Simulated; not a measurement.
**V_O in In2O3 (R-3c): charge-transition levels and formation energies**

Wanted: the transition levels of a vacancy in In2O3 (R-3c), from a cell of 80 host atoms with 1 O taken out.

Main program and level: unnamed code; place-levels on r2SCAN runs: charge-transition levels and formation energies with image-charge correction and potential alignment at the atomic sites; PAW set soft_1.

Experimental background.

“Fabrication and performance enhancement of an In2O3/BiVO4 heterojunction for N-butanol gas sensing applications” (2024, pmc:11650617) reports for In2O3, rhombohedral (corundum-type), from the matched diffraction card and hexagonal indexing, by UV-visible absorption, Tauc-type extrapolation (hydrothermally grown microspheres, annealed at 400 C): band gap (optical gap from linear extrapolation of the absorption edge) 3.08 eV [Tauc-type extrapolation of powder absorption edge; transition type (direct or indirect) …].

## 1. The starting structure

The cell holds 79 atoms: 32 In and 47 O. Cell: a = 11.607 Å, b = 11.607 Å, c = 11.607 Å, α = 56.7°, β = 56.7°, γ = 56.7°. It derives from In2O3 (space group R-3c). Nearest the centre at fractional (0.523, 0.375, 0.727): In73 at 2.13 Å, In53 at 2.13 Å, In12 at 2.26 Å, In11 at 2.26 Å, O6 at 2.83 Å, O37 at 2.83 Å, O38 at 2.95 Å, O18 at 2.95 Å.

As a file:

```xyz
79
Lattice="5.5087 3.1804 9.7090 -5.5087 3.1804 9.7090 0.0000 -6.3609 9.7090" Properties=species:S:1:pos:R:3 pbc="T T T"
In    0.0000    0.0000    9.3634
In    0.0000    0.0000   12.4819
In    0.0000    0.0000    5.2001
In    0.0000    0.0000    2.0816
O    -1.9374   -0.1753    6.0681
O     0.8169    1.7655    6.0681
O     1.1205   -1.5902    6.0681
O     1.9374    0.1753    8.4954
O    -1.1205    1.5902    8.4954
O    -0.8169   -1.7655    8.4954
In    0.0000   -3.1804   14.2179
In    0.0000   -3.1804   17.3364
In    0.0000   -3.1804   10.0546
In    0.0000   -3.1804    6.9361
O    -1.9374   -3.3557   10.9226
O     0.8169   -1.4149   10.9226
O     1.1205   -4.7707   10.9226
O     1.9374   -3.0052   13.3499
O    -1.1205   -1.5902   13.3499
O    -0.8169   -4.9460   13.3499
In   -2.7543    1.5902   14.2179
In   -2.7543    1.5902   17.3364
In   -2.7543    1.5902   10.0546
In   -2.7543    1.5902    6.9361
O    -4.6918    1.4149   10.9226
O    -1.9374    3.3557   10.9226
O    -1.6338    0.0000   10.9226
O    -0.8169    1.7655   13.3499
O    -3.8749    3.1804   13.3499
O    -3.5713   -0.1753   13.3499
In   -2.7543   -1.5902   19.0724
In   -2.7543   -1.5902   22.1909
In   -2.7543   -1.5902   14.9091
In   -2.7543   -1.5902   11.7906
O    -4.6918   -1.7655   15.7771
O    -1.9374    0.1753   15.7771
O    -1.6338   -3.1804   15.7771
O    -0.8169   -1.4149   18.2044
O    -3.8749    0.0000   18.2044
O    -3.5713   -3.3557   18.2044
In    2.7543    1.5902   14.2179
In    2.7543    1.5902   17.3364
In    2.7543    1.5902   10.0546
In    2.7543    1.5902    6.9361
O     0.8169    1.4149   10.9226
O     3.5713    3.3557   10.9226
O     3.8749    0.0000   10.9226
O     4.6918    1.7655   13.3499
O     1.6338    3.1804   13.3499
O     1.9374   -0.1753   13.3499
In    2.7543   -1.5902   19.0724
In    2.7543   -1.5902   22.1909
In    2.7543   -1.5902   14.9091
In    2.7543   -1.5902   11.7906
O     3.5713    0.1753   15.7771
O     3.8749   -3.1804   15.7771
O     4.6918   -1.4149   18.2044
O     1.6338    0.0000   18.2044
O     1.9374   -3.3557   18.2044
In    0.0000    3.1804   19.0724
In    0.0000    3.1804   22.1909
In    0.0000    3.1804   14.9091
In    0.0000    3.1804   11.7906
O    -1.9374    3.0052   15.7771
O     0.8169    4.9460   15.7771
O     1.1205    1.5902   15.7771
O     1.9374    3.3557   18.2044
O    -1.1205    4.7707   18.2044
O    -0.8169    1.4149   18.2044
In    0.0000    0.0000   23.9269
In    0.0000    0.0000   27.0454
In    0.0000    0.0000   19.7636
In    0.0000    0.0000   16.6451
O    -1.9374   -0.1753   20.6316
O     0.8169    1.7655   20.6316
O     1.1205   -1.5902   20.6316
O     1.9374    0.1753   23.0589
O    -1.1205    1.5902   23.0589
O    -0.8169   -1.7655   23.0589
```

Screening for the image-charge correction: ε∞ = (5.22, 5.22, 4.98), ε0 = (12.14, 12.14, 15.15), computed on the host (DFPT, PBEsol, on the r2SCAN cell), and a cell off the functional's own equilibrium shifts the ionic part.

The cell's shortest repeat is 11.0 Å.

## 2. What was run first

Levels follow from differences of total energies between charge states, each relaxed by itself.

Each atom starts 0.05 Å or so off its site in a random direction: a symmetric start keeps its symmetry, and would miss off-centre moves and Jahn–Teller distortions. Forces are taken at one point at (¼, ¼, ¼). The cell holds 1 electron more than the neutral one, with a uniform background that keeps it neutral on the whole. The electron count is odd, so at least one spin is unpaired; this run locks the moment at 1 μB.

The sampling was tested on the host first: at the k-points planned (1x1x1 shifted 0.25 0.25 0.25) its energy lies 0.006 eV an atom from the dense-mesh value, under the bound of 0.02 eV set for this test; that bounds the host's error, not the defect's.

One of the inputs; charge, spin and start change from state to state.

The input, qm1_M1.relax/input.yaml:

```yaml
crystal:
  lattice:
    - [2.75434774, 1.59022343, 4.85449674]
    - [-2.75434774, 1.59022343, 4.85449674]
    - [0.0, -3.1804468, 4.85449676]
  atoms:
    - { symbol: In, position: [0.64293421, 0.64293421, 0.64293421] }
    - { symbol: In, position: [0.85706579, 0.85706579, 0.85706579] }
    - { symbol: In, position: [0.35706579, 0.35706579, 0.35706579] }
    - { symbol: In, position: [0.14293421, 0.14293421, 0.14293421] }
    - { symbol: O, position: [0.04658888, 0.75, 0.45341112] }
    - { symbol: O, position: [0.75, 0.45341112, 0.04658888] }
    - { symbol: O, position: [0.45341112, 0.04658888, 0.75] }
    - { symbol: O, position: [0.95341112, 0.25, 0.54658888] }
    - { symbol: O, position: [0.54658888, 0.95341112, 0.25] }
    - { symbol: O, position: [0.25, 0.54658888, 0.95341112] }
  supercell: [2, 2, 2]
  defects: [{ vacancy: 54 }]
total_charge: -1
basis:
  ecutwfc: 500
  xc_grid: 2
hamiltonian:
  xc: r2scan
  pseudopotentials: { kind: paw, paw: { folder: soft_1 } }
kpoints:
  mp_grid: { grid: [1, 1, 1], shift: [0.25, 0.25, 0.25] }
magnetization:
  spin_polarized: true
  initial_magnetization: 1
  spin_locking: { lock_magnetization: hard }
scf:
  occupations: { method: fixed }
  max_iter: 80
output:
  forces: true
  charged_corrections:
    epsilon: [5.22, 5.22, 4.98]
    static_epsilon: [12.14, 12.14, 15.15]
relax:
  f_tol: 0.02
  max_steps: 80
  random_displacement: { amplitude: 0.05, seed: 4423 }
checkpoint:
  write: "../qm1_M1.relax.run"
  compress: false
  write_wavefunctions: true
  write_every: 100000
```

The run is started by

```
> dft run input.yaml --threads 8 --pin off --max-ram 15073MiB --backend cpu --events-out ev --progress --plain --runs-dir out
```

The relaxed structure is kept and the sampling changed to a 2×2×2 shifted mesh.

The run of this state that the levels use, under r2SCAN:

The input, qm1_M1.point/input.yaml:

```yaml
crystal:
  checkpoint: "../qm1_M1.relax.run"
  host: checkpoint
total_charge: -1
basis:
  ecutwfc: 500
  xc_grid: 2
hamiltonian:
  xc: r2scan
  pseudopotentials: { kind: paw, paw: { folder: soft_1 } }
kpoints:
  mp_grid: { grid: [2, 2, 2], shift: [0.5, 0.5, 0.5] }
magnetization:
  spin_polarized: true
  initial_magnetization: 1
  spin_locking: { lock_magnetization: hard }
scf:
  occupations: { method: fermi_dirac, width: 0.01 }
  max_iter: 80
output:
  forces: true
  eigenvalues: true
  charged_corrections:
    epsilon: [5.22, 5.22, 4.98]
    static_epsilon: [12.14, 12.14, 15.15]
    defect_position: [0.523294, 0.375, 0.726706]
  eigenstates: { localisation: true }
  populations: true
  efg: {}
  band_densities: [{ bands: [v1, v1] }, { bands: [c1, c1] }]
  write_density: true
  write_potential: true
  volumetric_format: npy
checkpoint:
  read: "../qm1_M1.relax.run"
  write: "../qm1_M1.point.run"
  compress: false
  write_wavefunctions: false
  write_every: 100000
```

Relaxations under r2SCAN at one point at (¼, ¼, ¼); times on 8 threads of Arm Neoverse V2, shared host:

```csv
charge,moment (μB),occupations,outcome,steps,largest displacement against the far atoms (Å),time
−1,1,fixed,converged,5,0.16,4.3 min
0,0,fixed,converged,4,0.10,1.7 min
+1,1,fixed,converged,4,0.15,3.7 min
+2,0,fixed,converged,4,0.26,1.7 min
```

Single points under r2SCAN at a 2×2×2 shifted mesh; times on 8 threads of Arm Neoverse V2, shared host:

```csv
charge,moment (μB),occupations,outcome,time
−1,1,fermi-dirac,converged,5.2 min
0,0,fermi-dirac,converged,2.2 min
+1,1,fermi-dirac,converged,4.8 min
+2,0,fermi-dirac,converged,1.9 min
```

Distances (Å) from the ideal centre to the nearest atoms after relaxation with r2SCAN:

```csv
charge,moment (μB),1.,2.,3.,4.,5.,6.
−1,1,In 1.98,In 1.98,In 2.36,In 2.36,O 2.76,O 2.76
0,0,In 2.14,In 2.14,In 2.36,In 2.36,O 2.75,O 2.75
+1,1,In 2.27,In 2.29,In 2.40,In 2.40,O 2.74,O 2.75
+2,0,In 2.38,In 2.39,In 2.43,In 2.43,O 2.72,O 2.72
```

## 3. Placing the levels, r2SCAN

A charged cell interacts with its images and the background, and its potential has another zero than the host's. place-levels removes the first by a point-charge model, screened by the static dielectric constant since the ions have relaxed around the charge, and the second by comparing potentials at atoms far from the defect.

The host is a run of the defect-free crystal in the same cutoffs, grids and k-points, so that basis and sampling errors cancel in part in the differences. The host is run in a cell of 10 atoms on a matching mesh. Its band edges are searched through the zone by a band path, so the gap is smaller than, or equal to, that on the mesh. Chemical potentials are energies per atom of O (O2 molecule), run with the same functional and cutoff.

The input, levels.point.yaml:

```yaml
host:
  run: host.point.run
states: [qm1_M1.point.run, q0.point.run, qp1_M1.point.run, qp2.point.run]
geometry_from:
  qm1_M1.point.run: qm1_M1.relax.run
  q0.point.run: q0.relax.run
  qp1_M1.point.run: qp1_M1.relax.run
  qp2.point.run: qp2.relax.run
  host.point.run: host.relax.run
chemical_potentials:
  O:
    energy: -565.989614
    dataset: <sha256 of the dataset>
epsilon: [5.22, 5.22, 4.98]
static_epsilon: [12.14, 12.14, 15.15]
vertical:
  - { from: qm1_M1.point.run, to: qm1_M1.point_neutral.run }
  - { from: qp1_M1.point.run, to: qp1_M1.point_neutral.run }
  - { from: qp2.point.run, to: qp2.point_neutral.run }
```

The run is started by

```
> dft place-levels levels.point.yaml -- --threads 8 --pin off --max-ram 15073MiB
```

Numbers of over 12 decimals in the logs are rounded to 6 here.

Output:

```text
[... repeated set-up lines and file paths are left out, and long positions are rounded to six places ...]
(+2/+1) 1.779 eV above the valence edge, 0.023 eV under the conduction edge
(+1/0) 1.837 eV above the valence edge (+2.003 eV without the band-filling correction), in the conduction band; not on the lower envelope
(0/-1) 1.811 eV above the valence edge (+3.086 eV without the band-filling correction), in the conduction band; not on the lower envelope
(+1/-1) 1.824 eV above the valence edge (+2.544 eV without the band-filling correction), in the conduction band: charges between them are lowest nowhere
formation energy of charge +2: +0.581 eV with the Fermi level at the valence edge
formation energy of charge +1: +2.360 eV with the Fermi level at the valence edge
formation energy of charge 0: +4.197 eV with the Fermi level at the valence edge
formation energy of charge -1: +6.007 eV with the Fermi level at the valence edge
vertical -1 to 0: no energy, since no alignment is typed
  the change from vertical[0].from (qm1_M1.point.run) to vertical[0].to (qm1_M1.point_neutral.run): by its potential at epsilon [5.22, 5.22, 4.98] it stands at 0.489 0.376 0.761, with an rms radius of about 6.5 Å (3.7 3.9 3.7 Å across the planes of the cell's [...]
vertical +1 to 0: no energy, since no alignment is typed
  the change from vertical[1].from (qp1_M1.point.run) to vertical[1].to (qp1_M1.point_neutral.run): by its potential at epsilon [5.22, 5.22, 4.98] it stands at 0.532 0.374 0.718, with an rms radius of about 3.8 Å (2.2 2.3 2.2 Å across the planes of the cell's [...]
vertical +2 to 0: no energy, since no alignment is typed
  the change from vertical[2].from (qp2.point.run) to vertical[2].to (qp2.point_neutral.run): by its potential at epsilon [5.22, 5.22, 4.98] it stands at 0.539 0.374 0.712, with an rms radius of about 3.7 Å (2.1 2.2 2.1 Å across the planes of the cell's [...]
  edges by r2scan, gap 1.801 eV; the host is sampled to repeats of 22.03 Å
  the defect's cells are sampled to repeats of 22.03 Å, like sampling
  charge +2: -206343.9018 eV with its correction of +0.429 eV, at epsilon [12.14, 12.14, 15.15], aligned at sites: -0.1015 eV, mean over 29 atomic sites at or beyond 5.51 Å from the host's site at [0.5235, 0.3750, 0.7265] by the defect at [0.5233, 0.3750, [...]
  charge +1: -206333.6440 eV with its correction of +0.066 eV, at epsilon [12.14, 12.14, 15.15], aligned at sites: -0.0921 eV, mean over 29 atomic sites at or beyond 5.51 Å from the host's site at [0.5235, 0.3750, 0.7265] by the defect at [0.5233, 0.3750, [...]
  charge 0: +0.000 eV for its dipole among its images, +0.000 omitted
  charge -1: -206311.5973 eV with its correction of +0.164 eV, at epsilon [12.14, 12.14, 15.15], aligned at sites: -0.0062 eV, mean over 29 atomic sites at or beyond 5.51 Å from the host's site at [0.5235, 0.3750, 0.7265] by the defect at [0.5233, 0.3750, [...]
  of states[3] (qp2.point.run): it parts from the run at its places by a charge that spreads by about 2.2 Å along one vector (1.6 Å or more is wide), by its potential at epsilon [5.22, 5.22, 4.98], taken for that of held ions (one typed too small widens it), [...]
  of states[2] (qp1_M1.point.run): it parts from the run at its places by a charge that spreads by about 2.3 Å along one vector (1.6 Å or more is wide), by its potential at epsilon [5.22, 5.22, 4.98], taken for that of held ions (one typed too small widens [...]
  of states[1] (q0.point.run): a band-filling correction moves a carrier to the host's band edge, which changes its energy by -0.166 eV
  of states[0] (qm1_M1.point.run): how wide its charge is, is not read beside other atoms or cores, and a band state would take no correction. [...]
  of vertical[0].from (qm1_M1.point.run): its displacements don't fall off away from the defect: farther atoms stand 0.015 Å off the host's places. [...]
  of vertical[0].to (qm1_M1.point_neutral.run): its displacements don't fall off away from the defect: farther atoms stand 0.015 Å off the host's places. [...]
  of vertical[1].from (qp1_M1.point.run): its moments are held at its close (magnetization.spin_locking), by a field of 0.125 eV a Bohr magneton, and its energy and levels are of the state that this holds: a run that lets them go can end lower; [...]
  of vertical[2].from (qp2.point.run): its displacements don't fall off away from the defect: farther atoms stand 0.028 Å off the host's places. [...]
  of vertical[2].to (qp2.point_neutral.run): its displacements don't fall off away from the defect: farther atoms stand 0.028 Å off the host's places. [...]
```

Wall time 0.44 s (8 threads of Arm Neoverse V2, shared host).

Under r2SCAN the gap is 1.80 eV, (+2/+1) 1.78, (+1/0) 1.84 (outside the gap) (with band filling), (0/−1) 1.81 (outside the gap) (with band filling) eV.

Levels between the charges placed, in eV above the valence top:

```csv
,gap (eV),(+2/+1),(+1/0),(0/−1)
r2SCAN,1.80,1.78,1.84,1.81
```

Corrections by state:

```csv
charge,moment (μB),image terms and alignment (eV),band filling (eV),ε used,"over the lowest of its charge, as the program ranks them, band filling apart (eV)"
+2,0.0,0.429,-,"principal values (12.14, 12.14, 15.15)",0.000
+1,1.0,0.066,-,"principal values (12.14, 12.14, 15.15)",0.000
0,0.0,0.000,-0.166,-,0.000
−1,1.0,0.164,-1.441,"principal values (12.14, 12.14, 15.15)",0.000
```

The charged structures listed were also run neutral, and place-levels reads from each pair, by the potential or the spins, how wide the charge is by which they differ; that can be the carrier of either run.

```csv
charge,rms radius (Å),spread where it is widest against the cell (Å),wide from (Å),reading
+2,3.7,2.19,1.57,wide
+1,3.8,2.26,1.57,wide
−1,6.5,3.92,1.57,wide
```

The neutral runs of these pairs need not share the spin of the lowest neutral state, and very wide values only mean spread over the cell.

From the program's caveats on the states, each cut to its opening words:

- charge +2: it parts from the run at its places by a charge that spreads by about 2.2 Å along one vector (1.6 Å or more is wide), by its potential at epsilon [5.22, 5.22, [...]
- charge +2: its displacements don't fall off away from the defect: farther atoms stand 0.028 Å off the host's places
- charge +1 (1 μB): it parts from the run at its places by a charge that spreads by about 2.3 Å along one vector (1.6 Å or more is wide), by its potential at epsilon [5.22, 5.22, [...]
- charge +1 (1 μB): the host's ions (past the first shell or, of a walk that freed a part, those that it held) aren't shown at rest: they stand up to 0.101 Å off their sites, 1.12 [...]
- charge +1 (1 μB): its moments are held at its close (magnetization.spin_locking), by a field of 0.125 eV a Bohr magneton, and its energy and levels are of the state that this [...]
- charge +1 (1 μB), −1 (1 μB): flagged: stability check not made
- charge 0: a band-filling correction moves a carrier to the host's band edge, which changes its energy by -0.166 eV
- charge −1 (1 μB): how wide its charge is, is not read beside other atoms or cores, and a band state would take no correction
- charge −1 (1 μB): a band-filling correction moves a carrier to the host's band edge, which changes its energy by -1.441 eV
- charge −1 (1 μB): the host's ions (past the first shell or, of a walk that freed a part, those that it held) aren't shown at rest: they stand up to 0.075 Å off their sites, 0.67 [...]
- charge −1 (1 μB): its displacements don't fall off away from the defect: farther atoms stand 0.015 Å off the host's places
- charge −1 (1 μB): its moments are held at its close (magnetization.spin_locking), by a field of 0.198 eV a Bohr magneton, and its energy and levels are of the state that this [...]

The host's formation energy from the elements is -1.822 eV per atom; it sets how far the chemical potentials can move.

Limit set by the element alone; other compounds of these elements are not counted. Chemical potentials from the elements' reference states: In 0.00 eV, O -3.04 eV. Formation energies (In-rich), with the Fermi level at the valence top and at the conduction bottom (gap 1.80 eV):

```csv
charge,at valence top (eV),at conduction bottom (eV),correction included (eV)
+2,-2.46,1.15,0.43
+1,-0.68,1.12,0.07
0,1.16,1.16,-0.17
−1,2.97,1.17,-1.28
```

(Fermi level (eV), lowest formation energy (eV)): (0.00, -2.46), (0.16, -2.13), (0.33, -1.80), (0.49, -1.47), (0.65, -1.15), (0.82, -0.82), (0.98, -0.49), (1.15, -0.16), (1.31, 0.16), (1.47, 0.49), (1.64, 0.82), (1.80, 1.12)

Limit set by the element alone; other compounds of these elements are not counted. Chemical potentials from the elements' reference states: O 0.00 eV, In -4.56 eV. Formation energy by charge state (O-rich; gap 1.80 eV):

```csv
charge,at valence top (eV),at conduction bottom (eV),correction included (eV)
+2,0.58,4.18,0.43
+1,2.36,4.16,0.07
0,4.20,4.20,-0.17
−1,6.01,4.21,-1.28
```

| Fermi level (eV) | lowest formation energy (eV) |
| --- | --- |
| 0.00 | 0.58 |
| 0.16 | 0.91 |
| 0.33 | 1.24 |
| 0.49 | 1.56 |
| 0.65 | 1.89 |
| 0.82 | 2.22 |
| 0.98 | 2.55 |
| 1.15 | 2.87 |
| 1.31 | 3.20 |
| 1.47 | 3.53 |
| 1.64 | 3.86 |
| 1.80 | 4.16 |

(Part 1 of 2 ends here.)

[Logs are printed without paths, hosts, clocks, repeated set-up lines and the standing remarks that a program may print on its own settings, such as how far it seeks lower states.]

[Hosts, paths, dates, database ids (printed as entryN), source tags and the programs' standing remarks are cut or masked in the printed files.]

[Where a table of states has a column of steps, it counts the stored structures, which are thinned; the runs took as many ionic steps or more.]

[A defect's name tells the site on which it was built; relaxed atoms can leave that site.]

[For some hosts the program warned that the k-mesh of the response run may be too coarse for force constants and the static dielectric constant; such warnings are not shown here.]
